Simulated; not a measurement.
# Where Cs_Mg puts its levels in the gap of MgF2 (P4_2/mnm)

Wanted: the transition levels of a substitutional impurity in MgF2 (P4_2/mnm), from a cell of 72 host atoms with 1 Mg taken out and 1 Cs put in.

Main program and level: unnamed code; place-levels on PBEsol runs: charge-transition levels and formation energies with image-charge correction and potential alignment at the atomic sites; PAW set soft_1.

## (1) Set-up

The cell holds 72 atoms: 23 Mg, 48 F and 1 Cs. Cell: a = 9.279 Å, b = 9.279 Å, c = 9.191 Å, α = 90.0°, β = 90.0°, γ = 90.0°. It derives from MgF2 (space group P4_2/mnm). Nearest the centre at fractional (0.500, 0.500, 0.667): Cs68 at 0.00 Å, F15 at 1.99 Å, F71 at 1.99 Å, F48 at 2.00 Å, F28 at 2.00 Å, F54 at 2.00 Å, F34 at 2.00 Å, Mg62 at 3.06 Å.

As a file:

```xyz
72
Lattice="9.2787 0.0000 0.0000 0.0000 9.2787 0.0000 0.0000 0.0000 9.1909" Properties=species:S:1:pos:R:3 pbc="T T T"
Mg    2.3197    2.3197    1.5318
Mg    0.0000    0.0000    0.0000
F     3.2315    3.2315    0.0000
F     3.7276    0.9118    1.5318
F     1.4079    1.4079    0.0000
F     0.9118    3.7276    1.5318
Mg    2.3197    2.3197    4.5955
Mg    0.0000    0.0000    3.0636
F     3.2315    3.2315    3.0636
F     3.7276    0.9118    4.5955
F     1.4079    1.4079    3.0636
F     0.9118    3.7276    4.5955
Mg    2.3197    2.3197    7.6591
Mg    0.0000    0.0000    6.1273
F     3.2315    3.2315    6.1273
F     3.7276    0.9118    7.6591
F     1.4079    1.4079    6.1273
F     0.9118    3.7276    7.6591
Mg    2.3197    6.9591    1.5318
Mg    0.0000    4.6394    0.0000
F     3.2315    7.8709    0.0000
F     3.7276    5.5512    1.5318
F     1.4079    6.0472    0.0000
F     0.9118    8.3669    1.5318
Mg    2.3197    6.9591    4.5955
Mg    0.0000    4.6394    3.0636
F     3.2315    7.8709    3.0636
F     3.7276    5.5512    4.5955
F     1.4079    6.0472    3.0636
F     0.9118    8.3669    4.5955
Mg    2.3197    6.9591    7.6591
Mg    0.0000    4.6394    6.1273
F     3.2315    7.8709    6.1273
F     3.7276    5.5512    7.6591
F     1.4079    6.0472    6.1273
F     0.9118    8.3669    7.6591
Mg    6.9591    2.3197    1.5318
Mg    4.6394    0.0000    0.0000
F     7.8709    3.2315    0.0000
F     8.3669    0.9118    1.5318
F     6.0472    1.4079    0.0000
F     5.5512    3.7276    1.5318
Mg    6.9591    2.3197    4.5955
Mg    4.6394    0.0000    3.0636
F     7.8709    3.2315    3.0636
F     8.3669    0.9118    4.5955
F     6.0472    1.4079    3.0636
F     5.5512    3.7276    4.5955
Mg    6.9591    2.3197    7.6591
Mg    4.6394    0.0000    6.1273
F     7.8709    3.2315    6.1273
F     8.3669    0.9118    7.6591
F     6.0472    1.4079    6.1273
F     5.5512    3.7276    7.6591
Mg    6.9591    6.9591    1.5318
Mg    4.6394    4.6394    0.0000
F     7.8709    7.8709    0.0000
F     8.3669    5.5512    1.5318
F     6.0472    6.0472    0.0000
F     5.5512    8.3669    1.5318
Mg    6.9591    6.9591    4.5955
Mg    4.6394    4.6394    3.0636
F     7.8709    7.8709    3.0636
F     8.3669    5.5512    4.5955
F     6.0472    6.0472    3.0636
F     5.5512    8.3669    4.5955
Mg    6.9591    6.9591    7.6591
Cs    4.6394    4.6394    6.1273
F     7.8709    7.8709    6.1273
F     8.3669    5.5512    7.6591
F     6.0472    6.0472    6.1273
F     5.5512    8.3669    7.6591
```

Known beforehand: the electronic dielectric constant, (2.03, 2.03, 2.06), and the static one, (5.73, 5.73, 4.84), from a response run on this crystal (DFPT, PBEsol) at that run's own cell.

The cell's shortest repeat is 9.2 Å.

## (2) Charge states

Levels follow from differences of total energies between charge states, each relaxed by itself.

Random displacements of about 0.05 Å break the site symmetry at the start, so that the relaxation can reach a distorted minimum if there is one. Forces are taken at one point at (¼, ¼, ¼). The cell holds 1 electron more than the neutral one, with a uniform background that keeps it neutral on the whole.

The sampling was tested on the host first: at the k-points planned (1x1x1 shifted 0.25 0.25 0.25) its energy lies 0.000 eV an atom from the dense-mesh value, under the bound of 0.02 eV set for this test; that bounds the host's error, not the defect's.

One of the inputs; charge, spin and start change from state to state.

The input, qm1.relax/input.yaml:

```yaml
crystal:
  lattice:
    - [4.63936861, 0.0, 0.0]
    - [0.0, 4.63936861, 0.0]
    - [0.0, 0.0, 3.06364118]
  atoms:
    - { symbol: Mg, position: [0.5, 0.5, 0.5] }
    - { symbol: Mg, position: [0.0, 0.0, 0.0] }
    - { symbol: F, position: [0.69653738, 0.69653738, 0.0] }
    - { symbol: F, position: [0.80346262, 0.19653738, 0.5] }
    - { symbol: F, position: [0.30346262, 0.30346262, 0.0] }
    - { symbol: F, position: [0.19653738, 0.80346262, 0.5] }
  supercell: [2, 2, 3]
  defects: [{ substitution: { at: 67, symbol: Cs } }]
total_charge: -1
basis:
  ecutwfc: 420
  xc_grid: 2
hamiltonian:
  xc: pbesol
  pseudopotentials: { kind: paw, paw: { folder: soft_1 }, xc_functional: pbe }
kpoints:
  mp_grid: { grid: [1, 1, 1], shift: [0.25, 0.25, 0.25] }
scf:
  occupations: { method: fixed }
  max_iter: 60
output:
  forces: true
  charged_corrections: { epsilon: [2.03, 2.03, 2.06], static_epsilon: [5.73, 5.73, 4.84] }
relax:
  f_tol: 0.02
  max_steps: 80
  random_displacement: { amplitude: 0.05, seed: 4217 }
checkpoint:
  write: "../qm1.relax.run"
  compress: false
  write_wavefunctions: true
  write_every: 100000
```

Launch:

```sh
> dft run input.yaml --threads 4 --pin off --max-ram 15073MiB --backend cpu --events-out ev --progress --plain --runs-dir out
```

The relaxed structure is kept and the sampling changed to a 2×2×2 shifted mesh.

The run of this state that the levels use, under PBEsol:

The input, qm1.point/input.yaml:

```yaml
crystal:
  checkpoint: "../qm1.relax.run"
  host: checkpoint
total_charge: -1
basis:
  ecutwfc: 420
  xc_grid: 2
hamiltonian:
  xc: pbesol
  pseudopotentials: { kind: paw, paw: { folder: soft_1 }, xc_functional: pbe }
kpoints:
  mp_grid: { grid: [2, 2, 2], shift: [0.5, 0.5, 0.5] }
scf:
  occupations: { method: fermi_dirac, width: 0.01 }
  max_iter: 60
output:
  forces: true
  eigenvalues: true
  charged_corrections:
    epsilon: [2.03, 2.03, 2.06]
    static_epsilon: [5.73, 5.73, 4.84]
    defect_position: [0.5, 0.5, 0.666667]
  eigenstates: { localisation: true }
  populations: true
  band_densities: [{ bands: [v1, v1] }, { bands: [c1, c1] }]
  write_density: true
  write_potential: true
  volumetric_format: npy
checkpoint:
  read: "../qm1.relax.run"
  write: "../qm1.point.run"
  compress: false
  write_wavefunctions: false
  write_every: 100000
```

Launch:

```sh
> dft run input.yaml --threads 4 --pin off --max-ram 15073MiB --backend cpu --events-out ev --progress --plain --runs-dir out
```

Relaxations under PBEsol at one point at (¼, ¼, ¼); times on 4 threads of Arm Neoverse V2, shared host:

```
charge  moment (μB)  occupations    outcome  steps  largest displacement against the far atoms (Å)     time
    −1            0        fixed  converged     11                                            0.81  1.9 min
     0            1        fixed  converged     13                                            0.69  5.9 min
    +1            0        fixed  converged     13                                            0.67  3.7 min
    +1            2        fixed  converged     15                                            0.52  5.9 min
```

Single points under PBEsol at a 2×2×2 shifted mesh; times on 4 threads of Arm Neoverse V2, shared host:

```
charge  moment (μB)  occupations    outcome     time
    −1            0  fermi-dirac  converged     68 s
     0            1  fermi-dirac  converged  2.8 min
    +1            0  fermi-dirac  converged     91 s
    +1            2  fermi-dirac  converged  2.8 min
```

Distances (Å) from Cs68 to the nearest atoms after relaxation with PBEsol:

```
charge  moment (μB)      1.      2.      3.      4.      5.      6.
    −1            0  F 2.45  F 2.51  F 2.51  F 2.61  F 2.71  F 2.71
     0            1  F 2.36  F 2.36  F 2.44  F 2.45  F 2.60  F 2.60
    +1            0  F 2.20  F 2.21  F 2.34  F 2.34  F 2.51  F 2.52
    +1            2  F 2.29  F 2.29  F 2.36  F 2.36  F 2.47  F 2.47
```

## (3) place-levels, PBEsol

A charged cell interacts with its images and the background, and its potential has another zero than the host's. place-levels removes the first by a point-charge model, screened by the static dielectric constant since the ions have relaxed around the charge, and the second by comparing potentials at atoms far from the defect.

The host is a run of the defect-free crystal in the same cutoffs, grids and k-points, so that basis and sampling errors cancel in part in the differences. Its band edges come from a run of the primitive cell that searches the zone for them. The host is run in a cell of 18 atoms on a matching mesh. Chemical potentials are energies per atom of Mg (hcp) and Cs (bcc), run with the same functional and cutoff.

The input, levels.point.yaml:

```yaml
host:
  run: host.point.run
  levels_from: { run: edges.point.run }
states: [qm1.point.run, q0_M1.point.run, qp1.point.run, qp1_M2.point.run]
geometry_from:
  qm1.point.run: qm1.relax.run
  q0_M1.point.run: q0_M1.relax.run
  qp1.point.run: qp1.relax.run
  qp1_M2.point.run: qp1_M2.relax.run
  host.point.run: host.relax.run
chemical_potentials:
  Mg:
    energy: -1912.054729
    dataset: "<sha256 of the dataset>"
  Cs:
    energy: -5585.927087
    dataset: "<sha256 of the dataset>"
epsilon: [2.03, 2.03, 2.06]
static_epsilon: [5.73, 5.73, 4.84]
vertical:
  - { from: qm1.point.run, to: qm1.point_neutral.run }
  - { from: qp1.point.run, to: qp1.point_neutral.run }
  - { from: qp1_M2.point.run, to: qp1_M2.point_neutral.run }
```

Launch:

```sh
> dft place-levels levels.point.yaml -- --threads 4 --pin off --max-ram 15073MiB
```

Wall time 0.44 s (4 threads of Arm Neoverse V2, shared host).

The runs that follow: the same at the relaxations' own k-points.

What does the calculation give for the gap of the host and level (plus 1/0)?

Of the charges placed (−1, 0 and +1), the lowest changes at 0.23 eV (+1/0) and 1.40 eV (0/−1) above the valence top, in a gap of 6.89 eV. (+1/0) lies nearer to a band edge than the share of the finite-size correction in it (0.65 eV), and that correction holds for a localised charge alone. Charges above +1 and below −1 were not placed, so these runs say nothing of levels that involve them.

| Property | Result |
| --- | --- |
| gap of the host | 6.89 eV (PBEsol) |
| level (plus 1/0) | 0.23 eV above the valence top |
| level (0/minus 1) | 1.40 eV above the valence top |
| lowest of the charges placed, just above the valence top (0.02 eV) | +1 |
| lowest of the charges placed, just below the conduction bottom (0.02 eV) | −1 |
| lowest formation energy at mid-gap of the charges run, elemental references | 6.47 eV |

States placed: +1 at 0 μB and 2 μB; 0 at 1 μB; −1 at 0 μB. Other spin states or structures, where not listed, weren't placed. Cs is taken at its element; compounds, which aren't counted here, bound the chemical potentials and would shift these formation energies. Going from one point at (¼, ¼, ¼) to a 2×2×2 shifted mesh moves the levels that carry no band-filling term by up to 0.01 eV and formation energies against the elements by up to 0.01 eV. The program doubts the alignment of potentials for at least one state, a sign that the cell is small. What this leaves open: PBEsol makes the gap too small and tends to spread out bound carriers; where a gas molecule sets a chemical potential or the host's formation energy, its binding is uncorrected; spin–orbit coupling, which can matter with heavy atoms, is left out.

[Logs are printed without paths, hosts, clocks, repeated set-up lines and the standing remarks that a program may print on its own settings, such as how far it seeks lower states.]

[Hosts, paths, dates, database ids (printed as entryN), source tags and the programs' standing remarks are cut or masked in the printed files.]

[Where a table of states has a column of steps, it counts the stored structures, which are thinned; the runs took as many ionic steps or more.]

[A defect's name tells the site on which it was built; relaxed atoms can leave that site.]

[For some hosts the program warned that the k-mesh of the response run may be too coarse for force constants and the static dielectric constant; such warnings are not shown here.]
